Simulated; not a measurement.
# Bands by layer and vacuum level of the (110) face of In (6-atom slab), part 2 of 3

Wanted: the bands by layer, the work function or ionisation potential, and valence spectra of the (110) face of In (6-atom slab).

DFT, PBE, plane-wave PAW, default files, scalar-relativistic (the session's first sound run).

So far, work function, upper face (eV): step 3 (relaxing the atoms) 3.89.

### Step 4. Bands by layer

The main run: bands along the zone's path, each state's share in the top and middle regions, the DOS and the planar potential.

input.yaml reads:

```yaml
crystal:
  lattice:
    - [3.376906444, 0.0, 0.0]
    - [-3.1296723965, 3.3678438885, 0.0]
    - [0.0, 0.0, 25.4938085962]
  atoms:
    - { symbol: In, position: [1.0, 1.0, 0.7295909429] }
    - { symbol: In, position: [1.0, 0.5, 0.6364694201] }
    - { symbol: In, position: [1.0, 1.0, 0.545084706] }
    - { symbol: In, position: [1.0, 0.5, 0.454915294] }
    - { symbol: In, position: [1.0, 1.0, 0.3635305799] }
    - { symbol: In, position: [1.0, 0.5, 0.2704090571] }
kpoints:
  mp_grid: { grid: [16, 16, 1] }
scf:
  occupations: { method: fermi_dirac, width: 0.05 }
  n_extra_bands: 11
hamiltonian:
  xc: pbe
  pseudopotentials: { kind: paw }
output:
  forces: true
  write_potential: true
  volumetric_format: []
  efg: { contact_densities: true }
  dos:
    projected: true
    de: 0.05
    e_range: [-30, 12]
    method: { smearing: { sigma: 0.15, scheme: gaussian } }
  eigenstates:
    kpoints:
      - [0.5, 0.0, 0.0]
      - [0.45833333, 0.0, 0.0]
      - [0.41666667, 0.0, 0.0]
      - [0.375, 0.0, 0.0]
      - [0.33333333, 0.0, 0.0]
      - [0.29166667, 0.0, 0.0]
      # [... 30 more points ...]
      - [0.05555556, 0.05555556, 0.0]
      - [0.02777778, 0.02777778, 0.0]
    e_range: [-8.0, 4.0]
    unfold:
      supercell_matrix: [[1, 0, 0], [0, 1, 0], [0, 0, 1]]
      layers:
        axis: 3
        edges: [0.113509, 0.409223, 0.409323, 0.590676, 0.590776, 0.886491]
```

Launch:

```
$ dft run input.yaml --threads 2 --pin off --max-ram 6144MiB --backend cpu --events-out ev --progress --plain --runs-dir out
```

The job ended after 49 s (2 threads of Arm Neoverse V1, shared host; peak memory 1 GiB).

Numbers from this step:

```
free energy                                    : -33586.5985 eV
energy at zero smearing                        : -33586.5854 eV
smearing term TS                               : 0.02624 eV
Fermi energy                                   : 3.787 eV
share of occupied states in no projected shell : 0.0015 of the occupied states in the window
DOS at the Fermi level                         : 3.020 states/eV/cell
work function, upper face                      : 3.878 eV
work function, lower face                      : 3.878 eV
```

A(k,E), total over k along the path and E. Zero: Fermi level.

Ten even steps from '0' (0.02 eV⁻¹) to '9' (6.02 eV⁻¹), each cell a mean:
```
544444322212231334332113221123
534333000331101243311331013311
346441000110000333412120001100
245442111212101135222111112121
366630111122231143221221111223
352220000121112124321210001211
232111000032101333223310000311
632001100123111134222211002231
963000122022332222323001220213
732200000002101310231000000021
521010000002222112000100000022
311102000121332033101120001213
121100122101000223333002221010
111110000013001421451100000130
021111000011444212331110000124
012101100102335221231011001023
001110122011453112221101210114
002110000011342222011110000113
001111100101112220012111001111
000110122112100000002201220121
000211000122000000001110001210
000021211111000000000211111110
```
Columns: k along the path (Å⁻¹) from 0 to 5.16 (not evenly spaced); rows upwards: E (eV) from -7.7 to 2.55.

A(k,E), top over k along the path and E. Zero: Fermi level.

Ten even steps from '0' (0.01 eV⁻¹) to '9' (1.97 eV⁻¹), each cell a mean:
```
645454322112242334332113221123
534333000331101353311331013311
347551000210001333412230002100
345542211213112135223111112131
366620111122241243221321111223
452220000131212124322310001311
332111000032102333323310000321
741001100223222234322211002231
952000122112343222223002220214
732100000002112310231000000021
421010000002222112000100000022
211102100121332033101120001213
121100222101000222433002221010
011110000013101421551100000130
021111000021544212331110000125
012102100202345222221111012023
001110122111453112121101220115
002211000011232321011110000123
001211100111101110002111001111
000220122112000000002201221120
000111000121000000001110001210
000021211221000000000212111200
```
Columns: k along the path (Å⁻¹) from 0 to 5.16 (not evenly spaced); rows upwards: E (eV) from -7.7 to 2.55.

A(k,E), middle over k along the path and E. Zero: Fermi level.

Ten even steps from '0' (0.01 eV⁻¹) to '9' (2.07 eV⁻¹), each cell a mean:
```
433344212201231323231113121112
523222000220101232311330003201
334322000110000332411120001100
235352100102101124222111001021
267740011111231132111211111112
352320000111112124211220001111
232210000031001233112310000210
423001000122111144212310001221
984100111022221223323001110212
832200000002101311231000000020
521010000002222112001100000022
311001000121342032101110001213
121000111101000123223001111010
111000000003001321451000000030
011100000011332301331000000113
021101000102325221331010001023
001110111011333111321101110113
002110000011462113011110000115
001111100101113331011110001011
000110122111200100002101220121
000211000012000000001110001120
000121111111000000001211011110
```
Columns: k along the path (Å⁻¹) from 0 to 5.16 (not evenly spaced); rows upwards: E (eV) from -7.7 to 2.55.

Peaks of A(k,E) at the labelled points: for each region the eleven nearest the zero at most, each over 6 % of that point's highest, and the highest may be left out; weight and spread sum the levels within three half widths or 0.3 eV, so near peaks share levels. Peaks of the spectral function, the first 40 of 106 rows:

```csv
point,weight on,E (eV),A (1/eV),weight near the peak,rms spread of levels (eV)
"(½,0)",total,-2.72,3.033,3,0.176
"(½,0)",total,-2.36,5.185,3,0.176
"(½,0)",total,-1.6,8.031,6,0.17
"(½,0)",total,-0.94,4.15,3,0.243
"(½,0)",total,-0.04,2.716,2,0.218
"(½,0)",total,0.38,2.678,2,0.218
"(½,0)",total,1.16,2.744,1,0
"(½,0)",total,1.74,6.039,3,0.056
"(½,0)",total,2.58,4.379,3,0.152
"(½,0)",top,-2.36,1.589,0.816,0.161
"(½,0)",top,-1.44,2.598,1.661,0.129
"(½,0)",top,-0.94,1.609,1.222,0.244
"(½,0)",top,-0.06,0.948,0.686,0.218
"(½,0)",top,0.38,0.905,0.686,0.218
"(½,0)",top,1.16,0.919,0.335,0
"(½,0)",top,1.74,1.934,0.931,0.053
"(½,0)",top,2.58,1.723,1.218,0.155
"(½,0)",middle,-2.72,1.621,1.367,0.183
"(½,0)",middle,-2.36,2.004,1.367,0.183
"(½,0)",middle,-1.6,3.314,1.977,0.133
"(½,0)",middle,-0.84,1.014,0.448,0.076
"(½,0)",middle,-0.04,0.82,0.628,0.218
"(½,0)",middle,0.38,0.868,0.628,0.218
"(½,0)",middle,1.16,0.905,0.329,0
"(½,0)",middle,1.76,2.191,1.136,0.059
Γ,total,-6.64,2.178,1,0
Γ,total,-5.16,2.168,1,0
Γ,total,-3.34,2.158,1,0
Γ,total,-1.46,2.161,1,0
Γ,total,0.68,2.167,1,0
Γ,total,2.5,2.227,1,0
Γ,top,-6.64,0.731,0.335,0
Γ,top,-5.16,0.831,0.384,0
Γ,top,-3.34,0.754,0.349,0
Γ,top,-1.46,0.785,0.364,0
Γ,top,0.68,0.83,0.384,0
Γ,top,2.5,0.805,0.366,0
Γ,middle,-6.64,0.715,0.33,0
Γ,middle,-5.16,0.505,0.231,0
Γ,middle,-3.34,0.648,0.301,0
```

The DOS has structure finer than the step of the table below, so its rows give means over 1 eV, whole bins alone (the curve runs from -16.7 to 2.48 eV). Peaks (eV: height): total -14.4: 128; In 5p -4.7: 1.17, -0.6: 3.19, 0.8: 3.00, 1.8: 3.32; In 5s -4.1: 1.88, -3.6: 1.69, -2.8: 1.72, 0.8: 1.11; In 4d -14.4: 127.

The DOS by E, zero at the Fermi level; means over each step; values in states/eV/cell:

```csv
E (eV),total,In 5p,In 5s,In 4d
-16,0,0,0,0
-15,27.3,0.0717,0.0339,27.2
-14,32.7,0.0629,0.0149,32.7
-13,0,0,0,0
-12,0,0,0,0
-11,0,0,0,0
-10,7.0e-4,9.0e-5,6.1e-4,0
-9,0.406,0.124,0.281,3.1e-4
-8,1.01,0.462,0.545,0.00282
-7,1.35,0.685,0.652,0.00724
-6,1.79,0.904,0.871,0.0130
-5,2.12,0.978,1.12,0.0175
-4,2.49,0.878,1.58,0.0214
-3,2.33,0.834,1.46,0.0136
-2,1.90,1.16,0.720,0.00907
-1,3.09,2.44,0.597,0.0167
0,2.87,2.13,0.681,0.0139
1,3.28,2.43,0.758,0.0143
```

Sums over each group's atoms; a table of it gives point samples, which can step over narrow peaks. The DOS of the group by E, zero at the Fermi level; 7 of 15 lines; values in states/eV:

```csv
E (eV),other layers: In 5p,other layers: In 5s,layer 1: In 5p,layer 2: In 5p,layer 3: In 5p,middle: In 5p,layer 1: In 5s
-16,0,0,0,0,0,0,0
-15,0.00285,0.00181,0.00110,0.00175,0.00247,0.00247,5.4e-4
-14,0.00185,2.8e-4,9.9e-4,8.7e-4,0.00101,0.00101,1.6e-4
-13,0,0,0,0,0,0,0
-12,0,0,0,0,0,0,0
-11,0,0,0,0,0,0,0
-10,0,0,0,0,0,0,0
-9,0.0315,0.0653,0.0111,0.0204,0.0255,0.0255,0.0142
-8,0.112,0.158,0.0404,0.0719,0.0935,0.0935,0.0542
-7,0.207,0.210,0.0742,0.132,0.129,0.129,0.0974
-6,0.277,0.268,0.0949,0.182,0.136,0.136,0.160
-5,0.328,0.446,0.141,0.187,0.185,0.185,0.267
-4,0.284,0.620,0.131,0.153,0.176,0.176,0.372
-3,0.256,0.479,0.155,0.101,0.102,0.102,0.239
-2,0.333,0.245,0.144,0.188,0.224,0.224,0.150
-1,0.798,0.157,0.396,0.401,0.359,0.359,0.0922
0,0.779,0.203,0.441,0.338,0.276,0.276,0.0781
1,0.920,0.262,0.601,0.319,0.381,0.381,0.0798
2,0.916,0.251,0.579,0.337,0.378,0.378,0.0976
```

Simulated valence spectra by photon energy, shown to 13 eV, since a deeper line would dwarf them at some energies; the 100 % can be that line's tail at the edge; this run's widths, added to any smearing of the DOS itself: Gaussian 0.3 eV, Lorentzian 0.05 eV. Table of intensity by binding energy, zero at the Fermi level; values in % of the maximum within 13 eV:

```csv
binding energy (eV),21.2 eV,40.8 eV,60 eV,1486.7 eV,8047.8 eV
-1.0,0.498,1.17,1.05,1.04,0.525
-0.5,1.27,1.59,1.28,1.84,1.15
0.0,39.2,19.2,9.68,38.8,30.5
0.5,93.6,44.0,21.8,92.0,72.7
1.0,81.0,36.5,17.7,72.5,54.1
1.5,58.4,28.4,14.8,60.2,48.0
2.0,39.3,23.1,13.8,55.2,49.1
2.5,37.5,29.1,19.1,80.8,79.8
3.0,27.2,29.1,21.0,82.8,85.0
3.5,28.1,32.3,24.1,87.5,88.8
4.0,32.1,37.0,27.8,96.4,96.7
4.5,34.0,33.6,24.4,84.0,81.8
5.0,35.5,32.0,22.8,77.5,73.9
5.5,31.8,26.5,18.5,62.6,58.3
6.0,29.2,24.2,16.9,56.4,52.3
6.5,30.6,24.6,17.1,58.3,54.2
7.0,23.3,19.3,13.6,44.8,41.3
7.5,20.5,18.0,12.9,42.2,39.4
8.0,14.7,14.8,11.1,33.3,31.0
8.5,10.6,13.6,10.9,30.2,28.6
9.0,4.23,11.0,9.83,19.5,17.7
9.5,0.501,9.46,9.30,7.02,3.19
10.0,0.138,11.1,11.1,6.12,1.05
10.5,0.0959,14.1,14.1,7.56,1.11
11.0,0.0737,18.4,18.4,9.80,1.33
11.5,-,25.2,25.2,13.3,1.73
12.0,-,36.7,36.7,19.3,2.45
12.5,-,58.3,58.3,30.6,3.82
```

Maxima picked by a test of local sharpness, so broad peaks and shoulders can be missing; peaks within 0.45 eV of a curve's cut are left out. Valence peaks, by row, the first 40 of 45 rows:

```csv
photon energy (eV),binding energy (eV),height (% of the maximum within 13 eV),main shell,its share (%)
21.2,7.15,24.56,In 5p,98.72
21.2,6.4,31.72,In 5p,98.72
21.2,5.65,33.22,In 5p,98.67
21.2,4.8,37.98,In 5p,98.41
21.2,4.15,34.18,In 5p,97.67
21.2,3.6,28.5,In 5p,97.41
21.2,2.15,40.14,In 5p,99.04
21.2,0.65,100,In 5p,99.63
40.8,14.45,47063,In 4d,99.99
40.8,7.15,20.19,In 4d,35.35
40.8,6.4,25.52,In 5p,34.18
40.8,5.65,27.73,In 4d,33.47
40.8,4.75,34.25,In 5s,37.49
40.8,4.15,38.77,In 5s,43.91
40.8,2.75,32.54,In 5s,45.18
40.8,0.65,46.41,In 5p,63.88
60,14.45,47067,In 4d,100
60,7.15,14.17,In 4d,50.4
60,6.4,17.67,In 4d,47.54
60,5.65,19.36,In 4d,47.95
60,4.15,29.03,In 5s,50.09
60,2.8,22.53,In 5s,56.19
60,0.6,22.85,In 4d,41.17
1487,14.5,24369,In 4d,99.97
1487,8.3,32.69,In 5s,66.84
1487,7.65,43.22,In 5s,64.42
1487,7.15,47.58,In 5s,62.26
1487,6.4,60.6,In 5s,62.42
1487,5.65,65.49,In 5s,63.18
1487,4.7,84.46,In 5s,67.56
1487,4.1,100,In 5s,74.18
1487,3.65,90.36,In 5s,76.07
1487,2.75,92.84,In 5s,74.23
1487,0.6,97.02,In 5p,58.41
8048,14.5,2978,In 4d,99.76
8048,8.3,30.86,In 5s,84.18
8048,7.65,40.59,In 5s,81.35
8048,7.15,44.11,In 5s,79.66
8048,6.4,56.32,In 5s,79.53
8048,5.65,61.06,In 5s,80.25
```

The planar mean, electrostatic potential oscillates, so the rows of the table below give means over windows of 2.34 Å about each position, cut where the curve ends. Its maxima inside the range that stand out by 2 % of the span (Å: eV): 8.1: -0.0671, 10.5: -0.254, 12.7: -0.412, 15.0: -0.254, 17.4: -0.0671. Its minima: 6.9: -9.37, 9.2: -9.33, 11.6: -9.48, 13.9: -9.48, 16.3: -9.33, 18.6: -9.37.

From the Fermi level. The planar mean, electrostatic potential by z; means over each step:

```csv
z (Å),"planar mean, electrostatic potential (eV)"
1.17,3.88
3.51,3.85
5.85,-1.36
8.19,-4.82
10.53,-5.04
12.87,-5.24
15.21,-5.03
17.55,-4.82
19.89,0.00738
22.23,3.86
24.57,3.88
```

Sums over each group's atoms; left-over states aren't shared out by site. Site centres, by row:

```csv
group,element,shell,occupied states,centre of occupied part (eV),centre up to the window's top (eV)
layer 1,In,5s,1.495,-4.192,-3.539
layer 1,In,5p,1.472,-2.843,-0.7354
layer 1,In,4d,9.99,-14.45,-14.45
layer 2,In,5s,1.288,-4.5,-3.147
layer 2,In,5p,1.724,-3.492,-1.914
layer 2,In,4d,9.985,-14.44,-14.43
layer 3,In,5s,1.322,-4.381,-3.305
layer 3,In,5p,1.673,-3.665,-1.847
layer 3,In,4d,9.985,-14.48,-14.47
middle,In,5s,1.322,-4.381,-3.305
middle,In,5p,1.673,-3.665,-1.847
middle,In,4d,9.985,-14.48,-14.47
other layers,In,5s,2.783,-4.335,-3.344
other layers,In,5p,3.195,-3.193,-1.282
other layers,In,4d,19.98,-14.45,-14.44
```

Window up to 2.5 eV. Shell moments, by row:

```csv
element,shell,occupied states an atom,centre of occupied part (eV),rms width of occupied part (eV),centre up to the window's top (eV),rms width up to the window's top (eV)
In,5s,1.368,-4.35,2.34,-3.331,3.037
In,5p,1.623,-3.355,2.802,-1.463,3.209
In,4d,9.987,-14.46,0.4987,-14.45,0.6294
```

The broadened DOS, unweighted empty DOS by E, zero at the Fermi level; read off at these points:

```csv
E (eV),"broadened DOS, unweighted empty DOS (states/eV/cell)"
-0.93,3.6e-5
-0.82,2.5e-4
-0.72,0.00137
-0.62,0.00626
-0.53,0.0237
-0.42,0.0741
-0.33,0.193
-0.23,0.421
-0.12,0.777
-0.03,1.24
0.07,1.72
0.17,2.18
0.28,2.56
0.38,2.88
0.47,3.16
0.57,3.42
0.68,3.60
0.78,3.68
0.88,3.63
0.97,3.47
1.07,3.24
1.18,3.02
1.27,2.88
1.38,2.85
1.48,2.97
1.57,3.20
1.68,3.43
1.77,3.58
1.88,3.61
```

Recipe: projected DOS times atomic cross section and asymmetry factor (unpolarised light, 90° from the beam), occupied states only, Fermi edge at 300 K, a Lorentzian width of 0.05 eV growing by 0 eV per eV of binding energy, and a resolution of 0.3 eV. Each atom is damped by exp[−depth/(λ cos θ)], θ = 0° from the normal, λ from the universal curve. Curves are cut 10 eV under the photon energy, above any shell that the free atom's threshold puts out of reach, or at the lower edge of the window: 11.2 eV at 21.2 eV, 16.8 eV at 40.8 eV, 16.8 eV at 60 eV, 16.8 eV at 1486.7 eV and 16.8 eV at 8047.8 eV. Matrix elements of the solid and inelastic losses aren't modelled, nor non-dipole terms, which matter above 3 keV.

How the area divides among the shells (%):

```csv
shell,21.2 eV,40.8 eV,60 eV,1486.7 eV,8047.8 eV
In 5s,1.1,0.3,0.2,2.4,18.5
In 5p,98.9,0.4,0.1,1.3,5.1
In 4d,0.0,99.4,99.7,96.3,76.5
```

Regions along c: top from 15.1 to 22.6 Å, middle from 10.4 to 15.1 Å.

States with weight above 0.08 nearest the zero at (½,0) of the zone, within the window kept, -8.0 to 2.6 eV (levels that the program groups as degenerate share a row):

```csv
E (eV),"weight, total","weight, top","weight, middle"
-1.70,1.00,0.43,0.15
-1.64,1.00,0.20,0.59
-1.56,1.00,0.12,0.77
-1.45,1.00,0.47,0.06
-1.38,1.00,0.45,0.11
-0.97,1.00,0.42,0.15
-0.81,1.00,0.35,0.30
-0.05,1.00,0.35,0.30
0.38,1.00,0.34,0.33
1.16,1.00,0.34,0.33
```

States with weight above 0.08 nearest the zero at Γ of the zone, within the window kept, -8.0 to 2.6 eV (levels that the program groups as degenerate share a row):

```csv
E (eV),"weight, total","weight, top","weight, middle"
-7.82,1.00,0.35,0.29
-6.63,1.00,0.34,0.33
-5.15,1.00,0.38,0.23
-3.33,1.00,0.35,0.30
-1.46,1.00,0.36,0.27
0.68,1.00,0.38,0.23
2.50,1.00,0.37,0.18
```

States with weight above 0.08 nearest the zero at (0,½) of the zone, within the window kept, -8.0 to 2.6 eV (levels that the program groups as degenerate share a row):

```csv
E (eV),"weight, total","weight, top","weight, middle"
-5.63,2.00,0.40,1.19
-5.06,2.00,0.85,0.29
-4.37,2.00,0.71,0.58
-2.67,2.00,0.62,0.77
-1.28,2.00,0.80,0.39
0.42,2.00,0.68,0.64
2.43,2.00,0.73,0.54
```

States with weight above 0.08 nearest the zero at (½,½) of the zone, within the window kept, -8.0 to 2.6 eV (levels that the program groups as degenerate share a row):

```csv
E (eV),"weight, total","weight, top","weight, middle"
-5.63,2.00,0.40,1.19
-5.06,2.00,0.85,0.29
-4.37,2.00,0.71,0.58
-2.67,2.00,0.62,0.77
-1.28,2.00,0.80,0.39
0.42,2.00,0.68,0.64
2.43,2.00,0.73,0.54
```

The largest force component on a free atom is 0.037 eV/Å, a little over the usual target of 0.03 eV/Å. At the Fermi level the DOS is 3.02 states/eV a cell, and on the broadened curves In 5p holds 75 % of the total there.

### Step 5. With spin–orbit coupling

This step: DFT, PBE, plane-wave PAW, default files, with spin-orbit coupling.

Spin–orbit coupling splits and shifts levels of heavy atoms, so the bands are solved again with spinors.

input.yaml reads:

```yaml
crystal:
  lattice:
    - [3.376906444, 0.0, 0.0]
    - [-3.1296723965, 3.3678438885, 0.0]
    - [0.0, 0.0, 25.4938085962]
  atoms:
    - { symbol: In, position: [1.0, 1.0, 0.7295909429] }
    - { symbol: In, position: [1.0, 0.5, 0.6364694201] }
    - { symbol: In, position: [1.0, 1.0, 0.545084706] }
    - { symbol: In, position: [1.0, 0.5, 0.454915294] }
    - { symbol: In, position: [1.0, 1.0, 0.3635305799] }
    - { symbol: In, position: [1.0, 0.5, 0.2704090571] }
kpoints:
  mp_grid: { grid: [16, 16, 1] }
  band_path:
    path:
      - [[0.5, 0.0, 0.0], [0.0, 0.0, 0.0], [0.0, 0.5, 0.0]]
      - [[0.5, 0.5, 0.0], [0.0, 0.0, 0.0], [0.5, -0.5, 0.0]]
    npoints: 15
scf:
  occupations: { method: fermi_dirac, width: 0.05 }
  n_extra_bands: 22
hamiltonian:
  xc: pbe
  pseudopotentials: { kind: paw_fr }
output:
  forces: true
  write_potential: true
  volumetric_format: []
  fatbands: true
magnetization:
  noncollinear: true
  spin_orbit: true
```

Run time: 13 min. Hardware: 2 threads; peak memory 3 GiB; 25 min of CPU time.

This step gave:

```
free energy               : -33598.1146 eV
energy at zero smearing   : -33598.1014 eV
smearing term TS          : 0.02650 eV
Fermi energy              : 3.779 eV
work function, upper face : 3.882 eV
work function, lower face : 3.882 eV
```

The electronic bands at the labelled points (eV, zero at the Fermi level; # counts the bands kept):

```csv
point,#13,#14,#15,#16,#19,#20,#21,#22
"(½,0)",-1.55,-1.55,-1.44,-1.44,-0.98,-0.98,-0.82,-0.82
0.47 of the way,-0.04,-0.04,0.44,0.44,0.71,0.71,1.06,1.06
Γ,-1.46,-1.46,0.68,0.68,3.66,3.66,3.77,3.77
0.47 of the way,-0.70,-0.70,-0.47,-0.47,0.93,0.93,1.71,1.71
"(0,½)",-2.67,-2.67,-2.67,-2.67,-1.28,-1.28,0.41,0.41
"jump to (½,½)",-2.67,-2.67,-2.67,-2.67,-1.28,-1.28,0.41,0.41
0.47 of the way,-1.71,-1.71,-1.50,-1.50,-0.21,-0.21,0.38,0.38
Γ,-1.46,-1.46,0.68,0.68,3.66,3.66,3.77,3.77
0.53 of the way,-1.00,-1.00,-0.74,-0.74,0.26,0.26,1.44,1.44
"(½,−½)",-2.67,-2.67,-2.67,-2.67,-1.28,-1.28,0.41,0.41
```

Side by side:

```csv
quantity,this run,base run,difference
"work function, upper face (eV)",3.8821,3.8776,0.00450
"work function, lower face (eV)",3.8821,3.8776,0.00450
```

Of the bands kept, 10 cross the Fermi level on this path (spinor bands, one electron each).

(Part 2 of 3 ends here.)

[Logs are printed without paths, hosts, clocks, repeated set-up lines and the standing remarks that a program may print on its own settings, such as how far it seeks lower states.]

[Hosts, paths, dates, database ids (printed as entryN), source tags and the programs' standing remarks are cut or masked in the printed files.]

[Maps of the electrostatic potential energy from the program leave out the sawtooth potential of an applied field or a dipole correction, so their vacuum need not be flat; work functions include it.]
